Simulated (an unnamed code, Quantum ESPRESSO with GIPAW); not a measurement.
**Shieldings and field gradients in CaTiF6**

Aim: the magnetic shielding tensor of every site in CaTiF6 and the field gradients at its nuclei.

Main program and level: Quantum ESPRESSO with GIPAW 8.0dev (patched build); DFT, PBEsol, plane-wave PAW (pslibrary 1.0.0 recipes), scalar-relativistic, GIPAW; a patched development version of the program.

## (1) The starting structure

Symmetry: R-3, No. 148, trigonal system. The conventional cell has a = 5.570 Å, b = 5.570 Å, c = 14.313 Å, α = 90.00°, β = 90.00°, γ = 120.00°. Ti has 6 F at 1.87 Å nearest. Nearest to Ca lie 6 F at 2.24 Å. Nearest to F lie 1 Ti at 1.87 Å and 1 Ca at 2.24 Å. Farther neighbours and most contacts between anions are not listed.

The cell is a computed entry of the Materials Project; it need not be the form that is stable at ambient conditions.

This structure had its atoms relaxed beforehand (DFT, PBEsol, plane-wave PAW (pslibrary 1.0.0 recipes), Quantum ESPRESSO with GIPAW), starting from the database entry, since shieldings follow bond lengths closely.

## (2) Ground state

The shielding is a linear response of the occupied states, which this run provides. It is converged far beyond what an energy needs, since the response uses the wavefunctions themselves. No empty states are asked for: the response is solved without them. The mesh has a spacing of 0.35 Å⁻¹ at most. The PAW files were made with ld1.x from the pslibrary 1.0.0 recipes, with GIPAW reconstruction switched on (the recipe of F slightly mended, as the packaged one fails to give a sound file).

File scf.in:

```
&control
  calculation = 'scf'
  prefix = 'x'
  outdir = './tmp/'
  pseudo_dir = './'
/
&system
  ibrav = 0
  nat = 8
  ntyp = 3
  ecutwfc = 60
  ecutrho = 580
  nbnd = 32
/
&electrons
  conv_thr = 1.0d-10
  mixing_beta = 0.7
  electron_maxstep = 100
/
ATOMIC_SPECIES
  Ti 47.867 Ti.pbesol-spn-kjpaw_psl.1.0.0-gipaw.UPF
  Ca 40.078 Ca.pbesol-spn-kjpaw_psl.1.0.0-gipaw.UPF
  F 18.998 F.pbesol-n-kjpaw_psl.1.0.0-gipaw.UPF
CELL_PARAMETERS angstrom
  2.78496798 1.60790201 4.77097422
  -2.78496798 1.60790201 4.77097422
  0.00000000 -3.21580403 4.77097422
ATOMIC_POSITIONS crystal
  Ti -0.00000000 0.00000000 -0.00000000
  Ca 0.50000000 0.50000000 0.50000000
  F 0.69098994 0.85599304 0.22608183
  F 0.14400696 0.77391817 0.30901006
  F 0.77391817 0.30901006 0.14400696
  F 0.30901006 0.14400696 0.77391817
  F 0.22608183 0.69098994 0.85599304
  F 0.85599304 0.22608183 0.69098994
K_POINTS automatic
  4 4 4 0 0 0
```

On the command line:

```sh
$ mpirun -np 4 pw.x -nk 4 -in scf.in > scf.out
```

The log of the run:

```text
using ibrav=0 with symmetry is DISCOURAGED, use correct ibrav instead

     bravais-lattice index     =            0
     lattice parameter (alat)  =      10.8727  a.u.
     unit-cell volume          =     865.0370 (a.u.)^3
     number of atoms/cell      =            8
     number of atomic types    =            3
     number of electrons       =        64.00
     number of Kohn-Sham states=           32
     kinetic-energy cutoff     =      60.0000  Ry
     charge density cutoff     =     580.0000  Ry
     scf convergence threshold =      1.0E-10
     mixing beta               =       0.7000
     number of iterations used =            8  plain     mixing
     Exchange-correlation= SLA-PW-PSX-PSC
                           (   1   4  10   8   0   0   0)
[...]
Ti               12.00    47.86700     Ti( 1.00)
     Ca               10.00    40.07800     Ca( 1.00)
     F                 7.00    18.99800     F ( 1.00)

      6 Sym. Ops., with inversion, found
[...]
number of k points=    14
[...]
Dense  grid:   204141 G-vectors     FFT dimensions: (  90,  90,  90)

     Smooth grid:    54309 G-vectors     FFT dimensions: (  54,  54,  54)

     Check: negative core charge=   -0.000002

     Initial potential from superposition of free atoms

     starting charge      63.9940, renormalised to      64.0000
     Starting wfcs are   42 randomized atomic wfcs

     Self-consistent Calculation

     iteration #  1     ecut=    60.00 Ry     beta= 0.70
     Davidson diagonalization with overlap
     ethr =  1.00E-02,  avg # of iterations =  1.4

     total energy              =    -666.39891020 Ry
     estimated scf accuracy    <       1.62295991 Ry

     iteration #  2     ecut=    60.00 Ry     beta= 0.70
     Davidson diagonalization with overlap
     ethr =  2.54E-03,  avg # of iterations =  7.3

     total energy              =    -663.79366728 Ry
     estimated scf accuracy    <      20.64143691 Ry

     iteration #  3     ecut=    60.00 Ry     beta= 0.70
     Davidson diagonalization with overlap
     ethr =  2.54E-03,  avg # of iterations =  7.3

     total energy              =    -667.37237418 Ry
     estimated scf accuracy    <       0.55733987 Ry

[...]
total energy              =    -667.35463015 Ry
[...]
iteration # 19     ecut=    60.00 Ry     beta= 0.70
     Davidson diagonalization with overlap
     ethr =  2.41E-13,  avg # of iterations =  2.5

     total energy              =    -667.35463015 Ry
     estimated scf accuracy    <          1.4E-10 Ry

     iteration # 20     ecut=    60.00 Ry     beta= 0.70
     Davidson diagonalization with overlap
     ethr =  2.17E-13,  avg # of iterations =  3.0

     End of self-consistent calculation
     [one-electron energies left out]

!    total energy              =    -667.35463015 Ry
     total all-electron energy =     -4261.186254 Ry
     estimated scf accuracy    <          1.7E-11 Ry

     The total energy is the sum of the following terms:
     one-electron contribution =    -324.29600701 Ry
     hartree contribution      =     189.58104772 Ry
     xc contribution           =     -87.03166885 Ry
     ewald contribution        =    -259.31692834 Ry
     one-center paw contrib.   =    -186.29107367 Ry

     convergence has been achieved in  20 iterations
[...]
JOB DONE.
```

It converged in 20 cycles to an estimated accuracy of 2e-11 Ry, on 14 irreducible k-points.

## (3) Shieldings

The job finds the current that a weak uniform field induces (applied as a long wave, q_gipaw) and the field that this current makes at each nucleus. On atoms with p or d valence electrons much of the paramagnetic part arises close to the nucleus, where the PAW partial waves rebuild the true states. pawproj makes the reconstruction use the PAW data sets' own projectors.

File nmr.in:

```
&inputgipaw
  job = 'nmr'
  prefix = 'x'
  tmp_dir = './tmp/'
  restart_mode = 'from_scratch'
  verbosity = 'low'
  q_gipaw = 0.01
  spline_ps = .true.
  conv_threshold = 1.0d-11
  use_nmr_macroscopic_shape = .false.
  pawproj(1) = .true.
  pawproj(2) = .true.
  pawproj(3) = .true.
/
```

On the command line:

```sh
$ mpirun -np 4 gipaw.x -in nmr.in > nmr.out
```

The log of the run:

```text
[banner, memory and clock lines left out]
[a note of our patched build left out]

     Parallelizing q-star over 1 images

     IMPORTANT: XC functional enforced from input :
     Exchange-correlation= PBESOL
                           (   1   4  10   8   0   0   0)
     Any further DFT definition will be discarded
     Please, verify this is what you really want

     Check: negative core charge=   -0.000002
[...]
projs nearly linearly dependent: l=0  n1,n2= 1, 2  s=  0.99168239
[...]
WARNING: some symmetry operations do not permute x, y and z, so the susceptibility and the shape term are
     wrong: all shieldings move alike (in wurtzite BN nosym gave 13 and 6 ppm more at 3 and 6 points an axis).
     Run pw.x with nosym, and raise the mesh until the susceptibility stays

     alpha_pv=    109.8665 eV

     spline_ps is .false., expect some extrapolation errors

     q-space interpolation up to    72.00 Rydberg

     GIPAW job: nmr
     NMR macroscopic correction: no
[...]
Computing the magnetic susceptibility     isolve=0    ethr=  0.1000E-10
     Starting from scratch
     k-point #    1 of    14      pool #  1
[...]
End of magnetic susceptibility calculation

     f-sum rule (1st term):
           -55.7092          0.0000          0.0000
            -0.0000        -55.7092         -0.0000
            -0.0000         -0.0000        -55.7062

     f-sum rule (2nd term):
            -3.3119         -0.0000         -0.0000
             0.0000         -3.3119         -0.0000
             0.0000         -0.0000         -3.3150

     f-sum rule (should be   -59.0085):
           -59.0212         -0.0000         -0.0000
             0.0000        -59.0212         -0.0000
             0.0000         -0.0000        -59.0212

[... susceptibilities left out ...]
     Contributions to the NMR chemical shifts: -------------------------------

     Macroscopic shape contribution in ppm:                    0.00
             0.0000          0.0000          0.0000
             0.0000          0.0000          0.0000
             0.0000          0.0000          0.0000

     Core contribution in ppm:

     Atom  1  Ti  pos: ( -0.000000  0.000000  0.000000)  core sigma:        1408.31
     Atom  2  Ca  pos: (  0.000000 -0.000000  1.243829)  core sigma:        1264.01
     Atom  3  F   pos: ( -0.079868  0.305960  1.470260)  core sigma:         305.83
     Atom  4  F   pos: ( -0.304903  0.083812  1.017399)  core sigma:         305.83
     Atom  5  F   pos: (  0.225035  0.222148  1.017399)  core sigma:         305.83
     Atom  6  F   pos: (  0.079868 -0.305960  1.017399)  core sigma:         305.83
     Atom  7  F   pos: ( -0.225035 -0.222148  1.470260)  core sigma:         305.83
     Atom  8  F   pos: (  0.304903 -0.083812  1.470260)  core sigma:         305.83

     Bare contribution in ppm:

     Atom  1  Ti  pos: ( -0.000000  0.000000  0.000000)  bare sigma:        -157.93
[...]
Atom  2  Ca  pos: (  0.000000 -0.000000  1.243829)  bare sigma:         115.34
[...]
Atom  3  F   pos: ( -0.079868  0.305960  1.470260)  bare sigma:          36.64
[...]
Atom  4  F   pos: ( -0.304903  0.083812  1.017399)  bare sigma:          36.64
[...]
Atom  5  F   pos: (  0.225035  0.222148  1.017399)  bare sigma:          36.64
[...]
Atom  6  F   pos: (  0.079868 -0.305960  1.017399)  bare sigma:          36.64
[...]
Atom  7  F   pos: ( -0.225035 -0.222148  1.470260)  bare sigma:          36.64
[...]
Atom  8  F   pos: (  0.304903 -0.083812  1.470260)  bare sigma:          36.64
[...]
Diamagnetic contribution in ppm:

     Atom  1  Ti  pos: ( -0.000000  0.000000  0.000000)  dia sigma:          13.67
[...]
Atom  2  Ca  pos: (  0.000000 -0.000000  1.243829)  dia sigma:          -3.48
[...]
Atom  3  F   pos: ( -0.079868  0.305960  1.470260)  dia sigma:          43.14
[...]
Atom  4  F   pos: ( -0.304903  0.083812  1.017399)  dia sigma:          43.14
[...]
Atom  5  F   pos: (  0.225035  0.222148  1.017399)  dia sigma:          43.14
[...]
Atom  6  F   pos: (  0.079868 -0.305960  1.017399)  dia sigma:          43.14
[...]
Atom  7  F   pos: ( -0.225035 -0.222148  1.470260)  dia sigma:          43.14
[...]
Atom  8  F   pos: (  0.304903 -0.083812  1.470260)  dia sigma:          43.14
[...]
Paramagnetic contribution in ppm:

     Atom  1  Ti  pos: ( -0.000000  0.000000  0.000000)  para sigma:        -441.32
[...]
Atom  2  Ca  pos: (  0.000000 -0.000000  1.243829)  para sigma:        -483.50
[...]
Atom  3  F   pos: ( -0.079868  0.305960  1.470260)  para sigma:         -42.40
[...]
Atom  4  F   pos: ( -0.304903  0.083812  1.017399)  para sigma:         -42.40
[...]
Atom  5  F   pos: (  0.225035  0.222148  1.017399)  para sigma:         -42.40
[...]
Atom  6  F   pos: (  0.079868 -0.305960  1.017399)  para sigma:         -42.40
[...]
Atom  7  F   pos: ( -0.225035 -0.222148  1.470260)  para sigma:         -42.40
[...]
Atom  8  F   pos: (  0.304903 -0.083812  1.470260)  para sigma:         -42.40
[...]
Paramagnetic US occ-occ contribution in ppm:

     Atom  1  Ti  pos: ( -0.000000  0.000000  0.000000)  para_oo sigma:         -11.85
[...]
Atom  2  Ca  pos: (  0.000000 -0.000000  1.243829)  para_oo sigma:          -4.33
[...]
Atom  3  F   pos: ( -0.079868  0.305960  1.470260)  para_oo sigma:           2.56
[...]
Atom  4  F   pos: ( -0.304903  0.083812  1.017399)  para_oo sigma:           2.56
[...]
Atom  5  F   pos: (  0.225035  0.222148  1.017399)  para_oo sigma:           2.56
[...]
Atom  6  F   pos: (  0.079868 -0.305960  1.017399)  para_oo sigma:           2.56
[...]
Atom  7  F   pos: ( -0.225035 -0.222148  1.470260)  para_oo sigma:           2.56
[...]
Atom  8  F   pos: (  0.304903 -0.083812  1.470260)  para_oo sigma:           2.56
[...]
Paramagnetic US L_R Q_R contribution in ppm:

     Atom  1  Ti  pos: ( -0.000000  0.000000  0.000000)  para_lq sigma:        -788.22
[...]
Atom  2  Ca  pos: (  0.000000 -0.000000  1.243829)  para_lq sigma:         267.68
[...]
Atom  3  F   pos: ( -0.079868  0.305960  1.470260)  para_lq sigma:        -342.54
[...]
Atom  4  F   pos: ( -0.304903  0.083812  1.017399)  para_lq sigma:        -342.54
[...]
Atom  5  F   pos: (  0.225035  0.222148  1.017399)  para_lq sigma:        -342.54
[...]
Atom  6  F   pos: (  0.079868 -0.305960  1.017399)  para_lq sigma:        -342.54
[...]
Atom  7  F   pos: ( -0.225035 -0.222148  1.470260)  para_lq sigma:        -342.54
[...]
Atom  8  F   pos: (  0.304903 -0.083812  1.470260)  para_lq sigma:        -342.54
[...]
Total NMR chemical shifts in ppm: ---------------------------------------
     (adopting the Simpson convention for anisotropy and asymmetry)-----------

     Atom  1  Ti  pos: ( -0.000000  0.000000  0.000000)  Total sigma:          22.66
            18.8745        -16.3071         -0.0000
            16.3071         18.8745         -0.0000
             0.0000         -0.0000         30.2207

     Ti      1    anisotropy:     11.35    eta:    0.0000
[...]
Atom  2  Ca  pos: (  0.000000 -0.000000  1.243829)  Total sigma:        1155.72
          1153.9705          6.9785          0.0000
            -6.9785       1153.9705         -0.0000
            -0.0000         -0.0000       1159.2124

     Ca      2    anisotropy:      5.24    eta:    0.0000
[...]
Atom  3  F   pos: ( -0.079868  0.305960  1.470260)  Total sigma:           3.23
          -130.1712         68.0140         49.8114
            60.2384        134.4282        213.5043
            46.8643        214.0426          5.4327

     F       3    anisotropy:    457.07    eta:    0.0280
[...]
Atom  4  F   pos: ( -0.304903  0.083812  1.017399)  Total sigma:           3.23
[... its tensor is left out ...]
     Atom  5  F   pos: (  0.225035  0.222148  1.017399)  Total sigma:           3.23
[... its tensor is left out ...]
     Atom  6  F   pos: (  0.079868 -0.305960  1.017399)  Total sigma:           3.23
[... its tensor is left out ...]
     Atom  7  F   pos: ( -0.225035 -0.222148  1.470260)  Total sigma:           3.23
[... its tensor is left out ...]
     Atom  8  F   pos: (  0.304903 -0.083812  1.470260)  Total sigma:           3.23
[... its tensor is left out ...]
```

The f-sum rule is met to 0.013 of 59.0 (0.02 %). Converged shieldings require that this miss be small, but a small miss does not prove them. gipaw.x warns that with these symmetry operations the susceptibility and the shape term are unreliable; the other terms are not touched.

From the symmetric part of each tensor, with principal values σ11 ≤ σ22 ≤ σ33: σ_iso is their mean, the span is σ33 − σ11 and the skew 3(σ_iso − σ22)/span. (gipaw.x prints an anisotropy in another convention.)

| site | atom no. | atoms in cell | σ_iso (ppm) | span (ppm) | skew |
| --- | --- | --- | --- | --- | --- |
| Ti | 1 | 1 | 23 | 11 | 1.00 |
| Ca | 2 | 1 | 1156 | 5 | 1.00 |
| F | 3 | 6 | 3.2 | 461.3 | 0.96 |

The macroscopic shape term is switched off. For a spherical sample the valence susceptibility of this run would add about 4 ppm to every site, a rough estimate, since the susceptibility converges slowly and lacks part of the PAW terms, above all in hexagonal and trigonal cells. Differences within the crystal don't depend on it, but shieldings of different compounds can't be compared to better than a few ppm without it.

An axis of order three or more runs through Ti and Ca, so two principal values coincide and the skew is ±1. In this run the largest span is that of F (site symmetry 1), with principal values -153.4, -144.9 and 307.9 ppm.

## (4) Quadrupolar couplings

43Ca and 47Ti have a quadrupole moment, which couples to the field gradient and broadens the lines. The gradient is a property of the ground-state density and needs no response; it is taken from a second code that counts the whole PAW charge. C_Q = eQV_zz/h, with Q = -0.0408 barn for 43Ca, 0.302 barn for 47Ti.

This step: DFT, PBEsol, plane-wave PAW, default files (PAW set soft_2), scalar-relativistic, field gradients (unnamed code), on the same atoms.

File input.yaml:

```yaml
crystal:
  lattice:
    - [2.78496798, 1.6079020129, 4.770974222]
    - [-2.78496798, 1.6079020129, 4.770974222]
    - [0.0, -3.2158040259, 4.770974222]
  atoms:
    - { symbol: Ti, position: [0.0, 0.0, 0.0] }
    - { symbol: Ca, position: [0.5, 0.5, 0.5] }
    - { symbol: F, position: [0.6909899371, 0.8559930366, 0.2260818255] }
    - { symbol: F, position: [0.1440069634, 0.7739181745, 0.3090100629] }
    - { symbol: F, position: [0.7739181745, 0.3090100629, 0.1440069634] }
    - { symbol: F, position: [0.3090100629, 0.1440069634, 0.7739181745] }
    - { symbol: F, position: [0.2260818255, 0.6909899371, 0.8559930366] }
    - { symbol: F, position: [0.8559930366, 0.2260818255, 0.6909899371] }
kpoints:
  mp_grid: { grid: [4, 4, 4] }
scf:
  occupations: { method: fixed }
hamiltonian:
  xc: pbesol
  pseudopotentials: { kind: paw, frozen_core: stored }
output:
  forces: false
  stress: false
  efg: { quadrupole_moments_barn: { Ti: 0.302, Ca: -0.0408 } }
  write_density: true
  write_potential: true
  elf: true
  volumetric_format: npy
```

On the command line:

```sh
$ dft run input.yaml --threads 4 --pin off --max-ram 8192MiB --backend cpu --events-out ev --progress --plain --runs-dir out
```

The log of the run:

```text
[... set-up, SCF cycles and energies left out ...]
--- PAW observables at the nuclei: V_zz in 10²¹ V/m², potentials from the cell's mean, atoms counted from 1 ---
  atom   1  Ti V_zz =    -0.185007   η = 0.0000   by run symmetry: allowed   C_q = -1.3510 MHz
  atom   2  Ca V_zz =    -0.232360   η = 0.0000   by run symmetry: allowed   C_q = +0.2292 MHz
  atom   3  F  V_zz =    +5.994899   η = 0.0691   by run symmetry: allowed
  atom   4  F  V_zz =    +5.994899   η = 0.0691   by run symmetry: allowed
  atom   5  F  V_zz =    +5.994899   η = 0.0691   by run symmetry: allowed
  atom   6  F  V_zz =    +5.994899   η = 0.0691   by run symmetry: allowed
  atom   7  F  V_zz =    +5.994899   η = 0.0691   by run symmetry: allowed
  atom   8  F  V_zz =    +5.994899   η = 0.0691   by run symmetry: allowed
--- Band table (eV; the first three rows and the last of 14) ---
  k-point 0: bands = ["-55.3594", "-35.8729", "-31.8122", "-31.8122", "-31.8094", "-20.3852", "-20.0683", "-20.0683", "-19.9474", "-19.9303", "-19.9303", "-16.7312", "-16.7312", "-16.7170", "-3.4348", "-3.4348", "-3.2548", "-2.8052", "-2.7789", "-2.7789", "-2.0694", "-2.0694", "-1.9998", "-1.0515", "-0.9225", "-0.9225", "-0.8430", "-0.8323", "-0.8323", "-0.5632", "-0.4541", "-0.4541", "4.5479", "4.5479", "4.5548", "7.0471", "7.0471", "7.6863", "9.4902", "9.5109"]
  k-point 1: bands = ["-55.3594", "-35.8729", "-31.8123", "-31.8122", "-31.8093", "-20.4586", "-20.2016", "-20.1904", "-19.8346", "-19.7986", "-19.7875", "-16.7628", "-16.7523", "-16.7404", "-3.3037", "-3.2990", "-3.0971", "-2.7046", "-2.6790", "-2.6382", "-2.2068", "-2.1421", "-2.0574", "-1.2164", "-1.1448", "-1.1189", "-0.9386", "-0.9038", "-0.8611", "-0.5417", "-0.4900", "-0.4731", "4.5978", "4.6083", "4.6250", "7.1937", "7.2206", "8.3359", "9.4153", "9.4491"]
  k-point 2: bands = ["-55.3594", "-35.8729", "-31.8123", "-31.8122", "-31.8093", "-20.5141", "-20.2719", "-20.2567", "-19.7542", "-19.7142", "-19.7002", "-16.7957", "-16.7736", "-16.7635", "-3.1506", "-3.1255", "-2.8831", "-2.5664", "-2.4741", "-2.4340", "-2.4029", "-2.2876", "-2.1630", "-1.5816", "-1.4425", "-1.3220", "-0.9853", "-0.8808", "-0.8073", "-0.5679", "-0.5361", "-0.5058", "4.6448", "4.6636", "4.6967", "7.3518", "7.4096", "9.2441", "9.3779", "9.4201"]
  k-point 13: bands = ["-55.3594", "-35.8730", "-31.8122", "-31.8122", "-31.8093", "-20.5250", "-20.2587", "-20.2587", "-19.7564", "-19.7053", "-19.7053", "-16.7847", "-16.7752", "-16.7752", "-3.1477", "-3.1477", "-2.8435", "-2.5152", "-2.4683", "-2.4683", "-2.3029", "-2.2789", "-2.2789", "-1.5580", "-1.3951", "-1.3951", "-0.9768", "-0.8669", "-0.8669", "-0.5612", "-0.5472", "-0.5472", "4.6587", "4.6995", "4.6995", "7.3892", "7.3892", "9.2219", "9.3972", "9.3972"]

[the lines on potentials at the nuclei are left out]
```

It took 2.1 s on 4 threads; peak memory 0.46 GiB.

Among nuclei of half-integer spin the second-order effect is largest for 47Ti on Ti (spin 5/2, C_Q -1.35 MHz): at 9.4 T it moves the centre of gravity of the MAS line by -21 ppm from δ_iso, and by a quarter of that at twice the field, by δ_Q = −(3/40)(C_Q/ν0)²(1 + η²/3)[I(I+1) − 3/4]/[I²(2I−1)²] × 10⁶ ppm with ν0 = 22.6 MHz.

(Continued in part 2 of 2.)

[Banner, clock, file and message-heading lines were taken out of the pw.x and gipaw.x logs.]

[Logs are printed without paths, hosts, clocks, repeated set-up lines and the standing remarks that a program may print on its own settings, such as how far it seeks lower states.]

[Hosts, paths, dates, database ids (printed as entryN), source tags and the programs' standing remarks are cut or masked in the printed files.]

[Where no reference line passes its bar on scatter, no shift is given, so a measured shift of this compound may stand uncompared.]
